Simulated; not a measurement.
# Angle-resolved view of monolayer T-PtS2, strain -2 %, part 2 of 2

Wanted: the bands by layer, the work function or ionisation potential, and valence spectra of monolayer T-PtS2, strain -2 %. Spin–orbit coupling is left out of the bands unless a step names it.

DFT, PBEsol, plane-wave PAW, scalar-relativistic; PAW set soft_1.

So far, gap on the k-mesh (eV): step 2 (relaxation) 2.09.

**3. Layer-resolved bands, DOS and potential (continued)**

A(k,E), middle over k along the path and E. Zero: valence-band maximum.

Ten even steps from '_' (0.00 eV⁻¹) to '@' (2.29 eV⁻¹), each cell a mean:
```
__________________________________..________________..______
______________________......__________..............________
____________________________________________________________
____________________________________________________________
____________________________________________________________
____________________..------::..________....::----..________
__::::::::::____..::..______............::--......----::::__
==::::....::----::..__________..::::::::____________..::--==
____________________________________________________________
____________________________________________________________
__________......::....______....::..________________________
----::::....--==--::::......::::::====--::____________::----
------::::::..______..::::::..______..::----..__..--====----
______::::..____......________....______::--++**==::________
..--++++====--::..________________::::::--==##@@@@%%**++--..
--..________________::++##**::..______..--==::__..::....::--
**++::________..++****--::::++**++==----..__________::==++**
....==++========..______________..::....::::::::::--::......
____..::::----..__________________..--::::::::......::::____
====--::--====++++==--::::::--==++++====----::::::::::::--==
..::::::::::::--==**##%%%%%%##**==------::____________..::::
__________________________________________::::....::::..____
```
Columns: k along the path (Å⁻¹) from 0 to 2.85; rows upwards: E (eV) from -6.77 to 6.63.

Peaks of A(k,E) at the labelled points: for each region the eleven nearest the zero at most, each over 6 % of that point's highest, and the highest may be left out; weight and spread sum the levels within three half widths or 0.3 eV, so near peaks share levels. Peaks of the spectral function, the first 40 of 69 rows:

```csv
point,weight on,E (eV),A (1/eV),weight near the peak,rms spread of levels (eV)
K,total,-5.51,9.257,3,0.056
K,total,-3.63,7.946,2,0
K,total,-2.55,6.63,2,0.037
K,total,-0.69,7.986,2,0
K,total,2.21,7.961,2,0
K,top,-5.51,0.263,0.092,0.059
K,top,-3.63,0.82,0.208,0
K,top,-2.51,0.332,0.084,0.016
K,top,-0.69,0.678,0.17,0
K,top,2.21,0.788,0.198,0
K,middle,-5.51,3.357,0.989,0.049
K,middle,-3.63,4.405,1.112,0
K,middle,-2.57,2.786,0.728,0.022
K,middle,-0.69,4.421,1.108,0
K,middle,2.21,3.106,0.78,0
Γ,total,-5.79,8.621,3,0.086
Γ,total,-5.63,5.319,3,0.086
Γ,total,-3.07,7.969,2,0
Γ,total,-0.87,6.674,2,0.037
Γ,total,-0.17,7.99,2,0
Γ,total,3.39,7.973,2,0
Γ,total,5.53,4.511,2,0.111
Γ,total,5.75,4.541,2,0.111
Γ,total,6.35,4.316,1,0
Γ,top,-5.61,0.485,0.135,0.059
Γ,top,-0.85,1.122,0.331,0.036
Γ,top,-0.17,0.464,0.113,0
Γ,top,3.39,0.605,0.151,0
Γ,top,5.53,1.363,0.51,0.108
Γ,top,5.75,0.927,0.51,0.108
Γ,top,6.35,1.061,0.259,0
Γ,middle,-5.79,5.195,1.676,0.08
Γ,middle,-5.63,2.633,1.676,0.08
Γ,middle,-3.07,5.524,1.389,0
Γ,middle,-0.89,1.697,0.511,0.037
Γ,middle,-0.17,0.775,0.189,0
Γ,middle,3.39,2.375,0.597,0
Γ,middle,5.75,0.866,0.265,0.091
M,total,-6.75,4.004,1,0
M,total,-5.27,3.997,1,0
```

The DOS has structure finer than the step of the table below, so its rows give means over 1 eV, whole bins alone (the curve runs from -16.1 to 8.01 eV). Peaks (eV: height): total -12.2: 7.68, -5.4: 6.42, -2.1: 6.93, -0.1: 5.24; S 3p -5.4: 2.53, -0.5: 3.40, -0.1: 3.92, 2.9: 2.76; Pt 5d -5.4: 3.72, -3.9: 2.11, -2.1: 4.54, -0.5: 1.35; S 3s -12.2: 6.58; Pt 6s 5.7: 0.449, 6.3: 0.496, 6.8: 0.624, 7.3: 0.359.

* holds the states left over by the projection beside any projected weight of its own. The DOS by E, zero at the valence-band maximum; means over each step; values in states/eV/cell:

| E (eV) | total | S 3p | Pt 5d | S 3s | Pt 6s | Pt 6p* |
| --- | --- | --- | --- | --- | --- | --- |
| -15 | 0.00165 | 6.5e-5 | 1.4e-5 | 8.8e-4 | 6.8e-4 | 0 |
| -14 | 0.493 | 0.0252 | 0.00474 | 0.290 | 0.172 | 9.0e-4 |
| -13 | 1.15 | 0.0515 | 0.105 | 0.832 | 0.159 | 0.00345 |
| -12 | 2.35 | 0.0330 | 0.281 | 2.01 | 0.0154 | 0.00772 |
| -11 | 0 | 0 | 0 | 0 | 0 | 0 |
| -10 | 0 | 0 | 0 | 0 | 0 | 0 |
| -9 | 0 | 0 | 0 | 0 | 0 | 0 |
| -8 | 0 | 0 | 0 | 0 | 0 | 0 |
| -7 | 0.238 | 0.121 | 0.0727 | 0.00597 | 0.0354 | 0.00295 |
| -6 | 2.46 | 1.07 | 1.17 | 0.0580 | 0.125 | 0.0306 |
| -5 | 3.07 | 1.33 | 1.48 | 0.133 | 0.0919 | 0.0378 |
| -4 | 2.98 | 1.26 | 1.49 | 0.142 | 0.0395 | 0.0454 |
| -3 | 1.32 | 0.378 | 0.878 | 0.0302 | 0.0129 | 0.0189 |
| -2 | 3.11 | 1.08 | 1.76 | 0.114 | 0.110 | 0.0424 |
| -1 | 2.56 | 1.65 | 0.802 | 0.0404 | 0.0159 | 0.0502 |
| 0 | 2.27 | 1.68 | 0.544 | 0.00458 | 0.00233 | 0.0385 |
| 1 | 1.2e-5 | 6.9e-6 | 0 | 0 | 0 | 0 |
| 2 | 1.70 | 0.998 | 0.546 | 0.0695 | 0.00196 | 0.0855 |
| 3 | 2.29 | 1.45 | 0.699 | 0.0716 | 0.00561 | 0.0718 |
| 4 | 0.00476 | 0.00338 | 0.00131 | 0 | 0 | 6.7e-5 |
| 5 | 0.0730 | 0.0152 | 0.00199 | 0.00296 | 0.0228 | 0.0301 |
| 6 | 1.53 | 0.197 | 0.0174 | 0.0390 | 0.284 | 0.994 |
| 7 | 2.65 | 0.213 | 0.0140 | 0.0463 | 0.326 | 2.05 |

This run's widths, added to any smearing of the DOS itself: Gaussian 0.45 eV, Lorentzian 0.2 eV plus 0.03 an eV of depth. Table of intensity by binding energy, zero at the valence-band maximum; values in % of the maximum within 13 eV:

```csv
binding energy (eV),21.2 eV,150 eV,1486.7 eV,5414.7 eV
-1.0,2.68,3.43,2.27,2.06
-0.5,7.87,11.1,6.15,5.39
0.0,48.2,72.7,35.6,30.2
0.5,65.6,93.9,50.3,43.7
1.0,58.2,73.7,48.4,44.0
1.5,52.1,60.9,46.0,42.9
2.0,90.9,67.9,91.6,91.2
2.5,62.9,45.7,63.1,62.8
3.0,45.8,32.2,46.2,45.9
3.5,73.6,56.5,74.0,73.0
4.0,78.5,71.6,76.0,73.7
4.5,61.4,59.5,59.2,57.5
5.0,68.8,65.1,66.5,64.6
5.5,99.7,82.1,96.4,94.4
6.0,56.3,51.8,53.8,52.7
6.5,22.9,24.5,21.5,21.0
7.0,8.35,9.04,8.05,7.87
7.5,3.48,3.83,3.62,3.53
8.0,2.12,2.57,2.41,2.35
8.5,1.48,2.11,1.92,1.87
9.0,1.11,2.00,1.73,1.68
9.5,0.867,2.15,1.76,1.71
10.0,0.701,2.64,2.05,1.98
10.5,0.581,3.80,2.82,2.71
11.0,0.490,6.87,4.92,4.71
11.5,-,18.8,13.2,12.5
12.0,-,61.8,43.2,41.2
12.5,-,65.0,46.3,44.5
13.0,-,35.4,24.2,23.8
13.5,-,21.1,13.7,13.9
14.0,-,13.7,8.73,9.13
14.5,-,6.85,4.46,4.68
15.0,-,3.08,2.08,2.13
15.5,-,1.83,1.27,1.28
16.0,-,1.28,0.905,0.901
```

Maxima picked by a test of local sharpness, so broad peaks and shoulders can be missing; peaks within 0.45 eV of a curve's cut are left out. Valence peaks, by row:

| photon energy (eV) | binding energy (eV) | height (% of the maximum within 13 eV) | main shell | its share (%) |
| --- | --- | --- | --- | --- |
| 21.2 | 5.467 | 100 | Pt 5d | 79.44 |
| 21.2 | 3.817 | 81.01 | Pt 5d | 78.33 |
| 21.2 | 2.117 | 98.49 | Pt 5d | 84.54 |
| 21.2 | 0.3675 | 67.75 | Pt 5d | 51.88 |
| 150 | 12.27 | 74.97 | S 3s | 92.85 |
| 150 | 5.467 | 82.28 | S 3p | 67.63 |
| 150 | 3.917 | 72.81 | S 3p | 67.26 |
| 150 | 2.117 | 70.14 | S 3p | 58.39 |
| 150 | 0.3175 | 100 | S 3p | 89.17 |
| 1487 | 12.27 | 53.04 | S 3s | 74.97 |
| 1487 | 5.467 | 96.74 | Pt 5d | 89.88 |
| 1487 | 3.817 | 79.39 | Pt 5d | 87.48 |
| 1487 | 2.167 | 100 | Pt 5d | 91.32 |
| 1487 | 1.067 | 48.73 | Pt 5d | 80.58 |
| 1487 | 0.4175 | 51.02 | Pt 5d | 75.78 |
| 5415 | 12.27 | 50.67 | S 3s | 72.45 |
| 5415 | 5.467 | 94.72 | Pt 5d | 94.98 |
| 5415 | 3.767 | 77.29 | Pt 5d | 93.13 |
| 5415 | 2.167 | 100 | Pt 5d | 94.47 |
| 5415 | 1.067 | 44.37 | Pt 5d | 91.54 |
| 5415 | 0.4175 | 44 | Pt 5d | 90.91 |

From the valence-band maximum. The planar mean, electrostatic potential by z:

```
z (Å)  planar mean, electrostatic potential (eV)
    0                                       6.33
    1                                       6.33
    2                                       6.33
    3                                       6.33
    4                                       6.33
    5                                       6.30
    6                                       5.74
    7                                      -3.64
    8                                      -9.68
    9                                      -12.2
   10                                      -6.13
   11                                       4.89
   12                                       6.27
   13                                       6.33
   14                                       6.33
   15                                       6.33
   16                                       6.33
   17                                       6.33
```

The intensity has structure finer than the step of the table below, so its rows give means over 1 eV, whole bins alone (the curve runs from -16.1 to 1.41 eV). Peaks (eV: height): S K-beta -5.5: 66.5, -0.4: 99.8; S K-beta, E along x -5.5: 78.0, -0.3: 80.0; S K-beta, E along y -5.5: 78.0, -0.3: 80.0; S K-beta, E along z -4.0: 66.6, -0.5: 146; S L2,3 -12.2: 99.4.

Shapes are the site's partial DOS without matrix elements, which overweights lines from ligand s bands. Table of intensity by emission energy less the core level's binding energy, zero at the valence-band maximum; means over each step; values in % of the unpolarised maximum:

```
emission energy less the core level's binding energy (eV)  S K-beta  S K-beta, E along x  S K-beta, E along y  S K-beta, E along z  S L2,3  Pt L-beta5
                                                      -15     0.726                0.568                0.568                 1.04    2.68        10.7
                                                      -14      1.62                 1.11                 1.11                 2.63    13.3        13.4
                                                      -13      2.52                 1.86                 1.86                 3.85    39.3        16.5
                                                      -12      2.14                 1.61                 1.61                 3.19    64.4        19.3
                                                      -11      1.33                 1.27                 1.27                 1.46    6.15        22.1
                                                      -10      1.53                 1.61                 1.61                 1.37    1.67        26.2
                                                       -9      2.28                 2.52                 2.52                 1.81   0.822        33.2
                                                       -8      4.33                 5.00                 5.00                 2.98   0.530        44.3
                                                       -7      14.4                 17.8                 17.8                 7.53   0.711        60.1
                                                       -6      48.0                 58.5                 58.5                 26.9    2.57        78.0
                                                       -5      61.2                 65.8                 65.8                 51.9    5.31        92.2
                                                       -4      57.3                 55.7                 55.7                 60.5    5.82        99.0
                                                       -3      37.6                 41.3                 41.3                 30.3    2.12        98.6
                                                       -2      54.6                 52.1                 52.1                 59.5    4.57        91.2
                                                       -1      80.6                 60.1                 60.1                  122    1.91        77.9
                                                        0      70.5                 59.2                 59.2                 93.0   0.327        61.3
```

Sums over each group's atoms; left-over states aren't shared out by site. Site centres, by row:

```
  group  element  shell  occupied states  centre of occupied part (eV)  centre up to the window's top (eV)
layer 1        S     3s            1.829                        -11.26                              -10.24
layer 1        S     3p            4.344                        -2.938                              -1.381
layer 2       Pt     6s           0.7802                        -8.404                              -1.046
layer 2       Pt     5d            8.585                        -3.844                              -2.997
layer 3        S     3s            1.829                        -11.26                              -10.24
layer 3        S     3p            4.344                        -2.938                              -1.381
```

The spectra weight each projected shell by its atomic cross section (Dirac–Hartree–Slater) and angular factor, for unpolarised light with the analyser at 60° from the beam. Broadening, on top of any smearing of the DOS itself: a Gaussian of 0.45 eV and a Lorentzian of 0.2 eV plus 0.03 times the binding energy (full widths), Fermi edge at 77 K. Each atom is damped by exp[−depth/(λ cos θ)], θ = 45° from the normal, λ from the universal curve. Curves are cut 10 eV under the photon energy, above any shell that the free atom's threshold puts out of reach, or at the lower edge of the window: 11.1 eV at 21.2 eV, 16.1 eV at 150 eV, 16.1 eV at 1486.7 eV and 16.1 eV at 5414.7 eV. A star in tables and legends marks shells that hold the states left over by the projection (1.1 % of the filled ones), a stand-in for orbitals that the files don't project on. Dipole terms alone, which is rough above 3 keV; no background, satellites or final-state effects.

Share of each shell in the spectrum's area (%), by photon energy:

```csv
shell,21.2 eV,150 eV,1486.7 eV,5414.7 eV
S 3s,0.0,23.4,14.9,14.2
S 3p,26.1,57.9,8.7,2.5
Pt 6s,0.1,0.4,0.8,2.0
Pt 5d,73.7,18.2,75.5,81.0
```

Cross sections used, in Mb an electron:

```csv
shell,21.2 eV,150 eV,1486.7 eV,5414.7 eV
S 3s,-,0.067,9.8e-4,4.3e-5
S 3p,1.1,0.071,2.5e-4,3.5e-6
Pt 6s,0.067,0.0059,2.6e-4,2.9e-5
Pt 5d,3.6,0.023,0.0022,1.1e-4
```

Regions along c: top from 10.4 to 13.9 Å, middle from 8.0 to 9.2 Å.

States with weight above 0.08 nearest the zero at K of the zone, within the window kept, -6.7 to 6.9 eV (levels that the program groups as degenerate share a row):

| E (eV) | weight, total | weight, top | weight, middle |
| --- | --- | --- | --- |
| -5.62 | 1.00 | 0.04 | 0.22 |
| -5.50 | 2.00 | 0.05 | 0.77 |
| -3.62 | 2.00 | 0.21 | 1.11 |
| -2.58 | 1.00 | 0.00 | 0.66 |
| -2.50 | 1.00 | 0.08 | 0.07 |
| -0.69 | 2.00 | 0.17 | 1.11 |
| 2.21 | 2.00 | 0.20 | 0.78 |
| 6.92 | 1.00 | 0.18 | 0.20 |

States with weight above 0.08 nearest the zero at Γ of the zone, within the window kept, -6.7 to 6.9 eV (levels that the program groups as degenerate share a row):

```
E (eV)  weight, total  weight, top  weight, middle
 -5.79           2.00         0.02            1.23
 -5.61           1.00         0.12            0.44
 -3.07           2.00         0.01            1.39
 -0.91           1.00         0.12            0.27
 -0.84           1.00         0.21            0.24
 -0.18           2.00         0.11            0.19
  3.39           2.00         0.15            0.60
  5.53           1.00         0.32            0.06
  5.75           1.00         0.19            0.21
  6.34           1.00         0.26            0.06
```

States with weight above 0.08 nearest the zero at M of the zone, within the window kept, -6.7 to 6.9 eV (levels that the program groups as degenerate share a row):

```
E (eV)  weight, total  weight, top  weight, middle
 -5.26           1.00         0.01            0.47
 -4.36           1.00         0.07            0.45
 -4.08           1.00         0.09            0.17
 -2.22           1.00         0.06            0.54
 -2.22           1.00         0.00            0.88
 -1.97           1.00         0.04            0.19
 -1.72           1.00         0.05            0.65
 -1.57           1.00         0.18            0.22
  3.07           1.00         0.10            0.45
  3.14           1.00         0.08            0.29
```

The largest force component on a free atom is 0.043 eV/Å, a little over the usual target of 0.03 eV/Å.

**4. Outcome**

| Quantity | Value |
| --- | --- |
| ionisation potential | 6.33 eV |
| electron affinity (Kohn–Sham) | 4.49 eV |

What this shows: The valence top of monolayer T-PtS2, strain -2 % lies 6.33 eV below the vacuum and the lowest empty level 4.49 eV. The gap on the path is indirect, between two points on the line from Γ to M. At 21.2 eV the valence spectrum has its highest listed peaks within 10.7 eV at 0.4 eV (Pt 5d), 2.1 eV (Pt 5d), 3.8 eV (Pt 5d) and 5.5 eV (Pt 5d). At 1486.7 eV the valence spectrum has its highest listed peaks within 13 eV at 0.4 eV (Pt 5d), 2.2 eV (Pt 5d), 3.8 eV (Pt 5d), 5.5 eV (Pt 5d) and 12.3 eV (S 3s). The shell named is the one with most of the intensity, cross sections included, not always the one with most states there. The strain counts from the parent's lattice, not from this functional's own. Where the k-mesh misses a band edge that the path finds, ionisation potential and affinity are moved to the path's edges (step: bands). Spin–orbit coupling is left out, which matters for the heavy atoms here. The affinity uses the Kohn–Sham gap, which is too small, so the true affinity is lower and the true ionisation potential usually higher.

Measured cost of the runs behind these results (PtS2, 3 atoms, cutoff 420 eV), all on 4 threads of Arm Neoverse V1, shared host:

| run | level | k-mesh | wall time |
| --- | --- | --- | --- |
| relaxation of atoms | PBEsol+D3(BJ) | 6×6×1 | 1.9 s |
| SCF, states at listed k-points and DOS | PBEsol | 12×12×1 | 3.7 s |

[Logs are printed without paths, hosts, clocks, repeated set-up lines and the standing remarks that a program may print on its own settings, such as how far it seeks lower states.]

[Hosts, paths, dates, database ids (printed as entryN), source tags and the programs' standing remarks are cut or masked in the printed files.]

[Maps of the electrostatic potential energy from the program leave out the sawtooth potential of an applied field or a dipole correction, so their vacuum need not be flat; work functions include it.]
